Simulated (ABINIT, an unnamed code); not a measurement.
# CaF2 (Fluorite): changed settings of a GW run in ABINIT

Aim: change inputs of a GW run on CaF2 (Fluorite) and see what moves.

Method: PBE and many-body steps on it, plane waves, in ABINIT 10.8.3.

### Step 1. Starting point

The structure is cubic, space group Fm-3m (No. 225). The conventional cell has a = 5.462 Å, b = 5.462 Å, c = 5.462 Å, α = 90.00°, β = 90.00°, γ = 90.00°. Nearest to Ca lie 8 F at 2.37 Å. Nearest to F lie 4 Ca at 2.37 Å. Farther neighbours and most contacts between anions are not listed.

The cell and positions come from the Crystallography Open Database and are kept as given unless a step says otherwise.

### Step 2. Screening, 6×6×6 mesh, 161 bands, screening to 212.2 eV

This step: ABINIT 10.8.3; RPA screening on PBE, plane waves, norm-conserving pseudopotentials.

The RPA dielectric matrix is built and inverted for each q.

run.abi reads:

```
acell 3*1.0 Angstrom
rprim 
  -0.000000000000 2.731000000000 2.731000000000
  2.731000000000 0.000000000000 2.731000000000
  2.731000000000 2.731000000000 -0.000000000000
ntypat 2
znucl 20 9
natom 3
typat 1 2 2
xred 
  0.000000000000 0.000000000000 0.000000000000
  0.250000000000 0.250000000000 0.250000000000
  0.750000000000 0.750000000000 0.750000000000
pp_dirpath "pseudos"
pseudos "Ca.upf, F.upf"
ecut 36
ngkpt 6 6 6
nshiftk 1
shiftk 0 0 0
kptopt 1
chksymbreak 0
istwfk *1
occopt 1
irdwfk 1
optdriver 3
nband 161
ecuteps 7.8
inclvkb 2
awtr 1
symchi 1
indata_prefix "in"
outdata_prefix "out"
tmpdata_prefix "tmp"
```

Started as:

```
OMP_NUM_THREADS=1 mpirun -n 4 abinit run.abi > log
```

Output:

```text
.Version 10.8.3 of ABINIT. v10.8.2 released Aug 2026.

 Symmetries : space group Fm -3 m (#225); Bravais cF (face-center cubic)
[... echo of the input left out ...]
== DATASET  1 ==================================================================
-   mpi_nproc: 4, omp_nthreads: 1 (-1 if OMP is not activated)

--- !DatasetInfo
iteration_state: {dtset: 1, }
dimensions: {natom: 3, nkpt: 16, mband: 161, nsppol: 1, nspinor: 1, nspden: 1, mpw: 2874, }
cutoff_energies: {ecut:  36.0, pawecutdg:  -1.0, }
electrons: {nelect:   2.40000000E+01, charge:   0.00000000E+00, occopt:   1.00000000E+00, tsmear:   1.00000000E-02, }

 SCREENING: Calculation of the susceptibility and dielectric matrices

 Based on a program developped by R.W. Godby, V. Olevano, G. Onida, and L. Reining.
 Incorporated in ABINIT by V. Olevano, G.-M. Rignanese, and M. Torrent.
.Using double precision arithmetic ; gwpc =  8

[... cell and pseudopotentials left out ...]
--------------------------------------------------------------------------------

 ==== K-mesh for the wavefunctions ====
 Number of points in the irreducible wedge :    16
[... list of points left out ...]
 Together with 48 symmetry operations and time-reversal symmetry
 yields   216 points in the full Brillouin Zone.

 ==== Q-mesh for the screening function ====
 Number of points in the irreducible wedge :    16
[... list of points left out ...]
 Together with 48 symmetry operations and time-reversal symmetry
 yields   216 points in the full Brillouin Zone.

 setmesh: FFT mesh size selected  =    30x   30x   30
          total number of points  =        27000

 vcoul_init : cutoff-mode = AUXILIARY_FUNCTION
 q-points for optical limit:   1
     1)      0.000010    0.000020    0.000030

- screening: taking advantage of time-reversal symmetry
- Maximum band index for partially occupied states nbvw = 12
- Remaining bands to be divided among processors   nbcw = 149
- Number of bands treated by each node ~37

 Number of electrons calculated from density =   24.0000; Expected =   24.0000
 average of density, n =  0.087301
 r_s =    1.3984
 omega_plasma =   28.5013 [eV]

 calculating chi0 at frequencies [eV] :
  1    0.000000E+00    0.000000E+00
  2    0.000000E+00    2.850135E+01

--------------------------------------------------------------------------------
  q-point number  1        q = ( 0.000000, 0.000000, 0.000000) [r.l.u.]
--------------------------------------------------------------------------------
[... chi0 elements left out ...]
 For q-point:  0.000010 0.000020 0.000030
  dielectric constant =   2.1787
  dielectric constant without local fields =   2.3653

  Average fulfillment of the sum rule on Im[epsilon] for q-point    1 :     73.10  [%]
[... wings left out ...]
  q-point number  2        q = ( 0.166667, 0.000000, 0.000000) [r.l.u.]
--------------------------------------------------------------------------------
[... chi0 elements left out ...]
  Average fulfillment of the sum rule on Im[epsilon] for q-point    2 :     82.83  [%]

 [... 14 further q-points ...]
```

Wall time 11 min (4 MPI ranks of Intel Xeon Platinum 8259CL at 2.50GHz (Skylake/Cascade Lake), shared host); peak memory 2 GiB.

Numbers from this step:

```
ε∞ with local fields, on this mesh, along the program's q direction : 2.179
the same without local fields                                       : 2.365
plasma frequency                                                    : 28.50 eV
plane waves in the screening matrix                                 : 283
```

Local fields lower ε∞ by 8 %.

### Step 3. Base

The self-energy is evaluated for the states that the input lists, and the levels follow from it, in one-shot runs by the linearised quasiparticle equation.

This step: G0W0 on PBE, plane waves, norm-conserving pseudopotentials.

run.abi: that of step 2 with these lines changed.

```diff
@@ -24,8 +24,17 @@
 irdwfk 1
-optdriver 3
+optdriver 4
 nband 161
+gwcalctyp 0
+ecutsigx 36
+symsigma 1
+nkptgw 2
+kptgw 
+  0.5000000000 0.5000000000 0.0000000000
+  0.0000000000 0.0000000000 0.0000000000
+bdgw 
+  10 14
+  10 15
 ecuteps 7.8
-inclvkb 2
-awtr 1
-symchi 1
+irdscr 1
+ppmodel 1
 indata_prefix "in"
```

Output:

```text
.Version 10.8.3 of ABINIT. v10.8.2 released Aug 2026.

 Symmetries : space group Fm -3 m (#225); Bravais cF (face-center cubic)
[... echo of the input left out ...]
== DATASET  1 ==================================================================
-   mpi_nproc: 4, omp_nthreads: 1 (-1 if OMP is not activated)

--- !DatasetInfo
iteration_state: {dtset: 1, }
dimensions: {natom: 3, nkpt: 16, mband: 161, nsppol: 1, nspinor: 1, nspden: 1, mpw: 2874, }
cutoff_energies: {ecut:  36.0, pawecutdg:  -1.0, }
electrons: {nelect:   2.40000000E+01, charge:   0.00000000E+00, occopt:   1.00000000E+00, tsmear:   1.00000000E-02, }

 SIGMA: Calculation of the GW corrections

 Based on a program developped by R.W. Godby, V. Olevano, G. Onida, and L. Reining.
 Incorporated in ABINIT by V. Olevano, G.-M. Rignanese, and M. Torrent.
.Using double precision arithmetic ; gwpc =  8

[... cell and pseudopotentials left out ...]
--------------------------------------------------------------------------------

 ==== K-mesh for the wavefunctions ====
 Number of points in the irreducible wedge :    16
[... list of points left out ...]
 Together with 48 symmetry operations and time-reversal symmetry
 yields   216 points in the full Brillouin Zone.

 ==== Q-mesh for screening function ====
 Number of points in the irreducible wedge :    16
[... list of points left out ...]
 Together with 48 symmetry operations and time-reversal symmetry
 yields   216 points in the full Brillouin Zone.

 vcoul_init : cutoff-mode = AUXILIARY_FUNCTION
 q-points for optical limit:   1
     1)      0.000010    0.000020    0.000030
 setmesh: FFT mesh size selected  =    40x   40x   40
          total number of points  =        64000

 Number of electrons calculated from density =   24.0000; Expected =   24.0000
 average of density, n =  0.087301
 r_s =    1.3984
 omega_plasma =   28.5013 [eV]

 === KS Band Gaps ===
  >>>> For spin  1
   Minimum direct gap =   7.5850 [eV], located at k-point      :   0.0000  0.0000  0.0000
   Fundamental gap    =   7.3322 [eV], Top of valence bands at :   0.5000  0.5000  0.0000
                                       Bottom of conduction at :   0.0000  0.0000  0.0000
 SIGMA fundamental parameters:
 PLASMON POLE MODEL  1
 number of plane-waves for SigmaX                 2741
 number of plane-waves for SigmaC and W            283
 number of plane-waves for wavefunctions          2741
 number of bands                                   161
 number of independent spin polarizations            1
 number of spinorial components                      1
 number of k-points in IBZ                          16
 number of q-points in IBZ                          16
 number of symmetry operations                      48
 number of k-points in BZ                          216
 number of q-points in BZ                          216
 number of frequencies for dSigma/dE                 9
 frequency step for dSigma/dE [eV]                0.25
 number of omega for Sigma on real axis              0
 max omega for Sigma on real axis  [eV]           0.00
 zcut for avoiding poles [eV]                     0.10

 EPSILON^-1 parameters (SCR file):
 dimension of the eps^-1 matrix on file            283
 dimension of the eps^-1 matrix used               283
 number of plane-waves for wavefunctions          2741
 number of bands                                   161
 number of q-points in IBZ                          16
 number of frequencies                               2
 number of real frequencies                          1
 number of imag frequencies                          1

 matrix elements of self-energy operator (all in [eV])

 Perturbative Calculation

--- !SelfEnergy_ee
iteration_state: {dtset: 1, }
kpoint     : [   0.500,    0.500,    0.000, ]
spin       : 1
KS_gap     :    8.145
QP_gap     :   12.500
Delta_QP_KS:    4.355
data: !SigmaeeData |
     Band     E0 <VxcDFT>   SigX SigC(E0)      Z dSigC/dE  Sig(E)    E-E0       E
       10   0.851 -22.573 -30.137   4.902   0.814  -0.229 -24.739  -2.166  -1.315
       11   0.851 -22.573 -30.137   4.902   0.814  -0.229 -24.739  -2.166  -1.315
       12   1.210 -23.182 -30.767   4.986   0.813  -0.230 -25.296  -2.113  -0.904
       13   9.354 -13.312  -7.386  -3.368   0.876  -0.141 -11.070   2.242  11.596
       14  10.751 -15.901  -8.408  -3.998   0.872  -0.147 -12.853   3.048  13.799

--- !SelfEnergy_ee
iteration_state: {dtset: 1, }
kpoint     : [   0.000,    0.000,    0.000, ]
spin       : 1
KS_gap     :    7.585
QP_gap     :   10.662
Delta_QP_KS:    3.077
data: !SigmaeeData |
     Band     E0 <VxcDFT>   SigX SigC(E0)      Z dSigC/dE  Sig(E)    E-E0       E
       10   0.957 -22.744 -30.353   4.929   0.814  -0.229 -24.925  -2.181  -1.224
       11   0.957 -22.744 -30.353   4.929   0.814  -0.229 -24.925  -2.181  -1.224
       12   0.957 -22.744 -30.353   4.929   0.814  -0.229 -24.925  -2.181  -1.224
       13   8.542  -9.286  -5.120  -3.159   0.890  -0.124  -8.390   0.896   9.437
       14  10.399 -14.763  -7.265  -4.049   0.874  -0.144 -11.748   3.015  13.415
       15  10.399 -14.763  -7.265  -4.049   0.874  -0.144 -11.748   3.015  13.415

== END DATASET(S) ==============================================================
================================================================================

 -outvars: echo values of variables after computation  --------
           etotal      0.0000000000E+00
            nband         161
             nkpt          16
          spgroup         225
 [... the other variables as echoed above ...]

 Calculation completed.
```

Wall time 75 s (4 MPI ranks); peak memory 2 GiB.

This step gave:

| Property | Result |
| --- | --- |
| G0W0 gap on the points computed | 10.34 eV |
| starting gap on the mesh | 7.332 eV |
| k of the valence top | 0.5, 0.5, 0 |
| k of the conduction bottom | 0, 0, 0 |
| Z at the valence top | 0.813 |
| Z at the conduction bottom | 0.89 |
| least direct G0W0 gap on the computed points | 10.66 eV |

The gap on the mesh goes from 7.33 eV to 10.34 eV, a correction of +3.01 eV.

### Step 4. More bands than the file holds

run.abi: that of step 3 with these lines changed.

```diff
@@ -25,3 +25,3 @@
 optdriver 4
-nband 161
+nband 1131
 gwcalctyp 0
```

Output:

```text
.Version 10.8.3 of ABINIT. v10.8.2 released Aug 2026.

 Symmetries : space group Fm -3 m (#225); Bravais cF (face-center cubic)
================================================================================
 Values of the parameters that define the memory need of the present run
     intxc =       0    ionmov =       0      iscf =       7    lmnmax =       6
     lnmax =       6     mgfft =      40  mpssoang =       3    mqgrid =    3001
     natom =       3  nloc_mem =       1    nspden =       1   nspinor =       1
    nsppol =       1      nsym =      48    n1xccc =    2501    ntypat =       2
    occopt =       1   xclevel =       2
-    mband =        1131        mffmem =           1         mkmem =           4
       mpw =        2874          nfft =       64000          nkpt =          16
================================================================================
  Rough estimation (10% accuracy) of disk space for files :
================================================================================

--------------------------------------------------------------------------------
------------- Echo of variables that govern the present computation ------------
--------------------------------------------------------------------------------
 -outvars: echo values of preprocessed input variables --------
            acell      1.8897261259E+00  1.8897261259E+00  1.8897261259E+00 Bohr

             bdgw          10      14      10      15
      chksymbreak           0
             ecut      3.60000000E+01 Hartree
          ecuteps      7.80000000E+00 Hartree
         ecutsigx      3.60000000E+01 Hartree
          ecutwfn      3.60000000E+01 Hartree
-          fftalg         312
           irdscr           1
           irdwfk           1

[...]
SIGMA: Calculation of the GW corrections

 Based on a program developped by R.W. Godby, V. Olevano, G. Onida, and L. Reining.
 Incorporated in ABINIT by V. Olevano, G.-M. Rignanese, and M. Torrent.
.Using double precision arithmetic ; gwpc =  8

 Real(R)+Recip(G) space primitive vectors, cartesian coordinates (Bohr,Bohr^-1):
 R(1)=  0.0000000  5.1608420  5.1608420  G(1)= -0.0968834  0.0968834  0.0968834
 R(2)=  5.1608420  0.0000000  5.1608420  G(2)=  0.0968834 -0.0968834  0.0968834
 R(3)=  5.1608420  5.1608420  0.0000000  G(3)=  0.0968834  0.0968834 -0.0968834
 Unit cell volume ucvol=  2.7491073E+02 bohr^3
 Angles (23,13,12)=  6.00000000E+01  6.00000000E+01  6.00000000E+01 degrees

--- Pseudopotential description ------------------------------------------------
- Ca Generated using ONCVPSP code by D. R. Hamann
- 20.00000  10.00000  171031                  znucl, zion, pspdat
12 -101130 2 -1 1766                          pspcod,pspxc,lmax,lloc,mmax
     nproj     2     2     2
  pspatm : epsatm=   12.33471919
         --- l  ekb(1:nproj) -->
[...]
pspatm: atomic psp has been read  and splines computed

- F Generated using ONCVPSP code by D. R. Hamann
-  9.00000   7.00000  171031                  znucl, zion, pspdat
12 -101130 2 -1 832                           pspcod,pspxc,lmax,lloc,mmax
     nproj     2     2     1
  pspatm : epsatm=    4.87625608
         --- l  ekb(1:nproj) -->
             0    6.519403    1.070094
             1   -3.955629   -1.291931
             2   -2.441503
 pspatm: atomic psp has been read  and splines computed

   5.30093553E+02                                ecore*ucvol(ha*bohr**3)
--------------------------------------------------------------------------------

--- !ERROR
message: |
    Number of bands stored WFK file is less than required.
    WFK mband: 385, self-energy nband: 1131

--- !ERROR
message: |
    Number of bands stored WFK file is less than required.
    WFK mband: 385, self-energy nband: 1131

--- from the log ---
Number of bands stored WFK file is less than required.
    WFK mband: 385, self-energy nband: 1131
```

Wall time 4 s (4 MPI ranks); peak memory 0.21 GiB.

The run stopped with an error after 4 s.

The program's words: Number of bands stored WFK file is less than required. WFK mband: 385, self-energy nband: 1131

The fault put into this input: more bands than the file holds.

### Step 5. The runs together

Times are wall times on 4 MPI ranks of Intel Xeon Platinum 8259CL at 2.50GHz (Skylake/Cascade Lake), shared host, good to a factor of about two. A run's time includes the screening step that it read.

```
 run   mesh  bands  screening cutoff (eV)  DFT gap (eV)  gap on the mesh (eV)  direct (eV)  ε∞ used    time
base  6×6×6    161                  212.2         7.332                10.341       10.661     2.18  13 min
```

### Step 6. What came out

| Property | Result |
| --- | --- |
| base | 10.341 eV |
| known limits | not at the basis limit |

Bands and cutoff are finite, so the gap is not at the basis limit. The miss can reach some tenths of an eV and take either sign; the mesh is an error of its own. In the G0W0 run levels were corrected at 2 k points alone, so a gap called «on the mesh» is the least over those, and an edge elsewhere would be missed.

[Paths, hosts, dates, memory and timing lines, banners, echoed tables and standing remarks are left out of the program output.]

[Logs are printed without paths, hosts, clocks, repeated set-up lines and the standing remarks that a program may print on its own settings, such as how far it seeks lower states.]

[Runs of the session that timed out or met a known fault of the program may be left out.]

[Hosts, paths, dates, database ids (printed as entryN), source tags and the programs' standing remarks are cut or masked in the printed files.]

[G0W0 gaps are taken among the corrected bands and points alone; a level outside them can change the order at an edge.]

[Where the unnamed code stands beside ABINIT at settings called matched, ABINIT's density can come from a denser mesh and the files from another edition; pairs whose starting gaps differed by over 0.03 eV were left out, so agreement reads better than it is.]
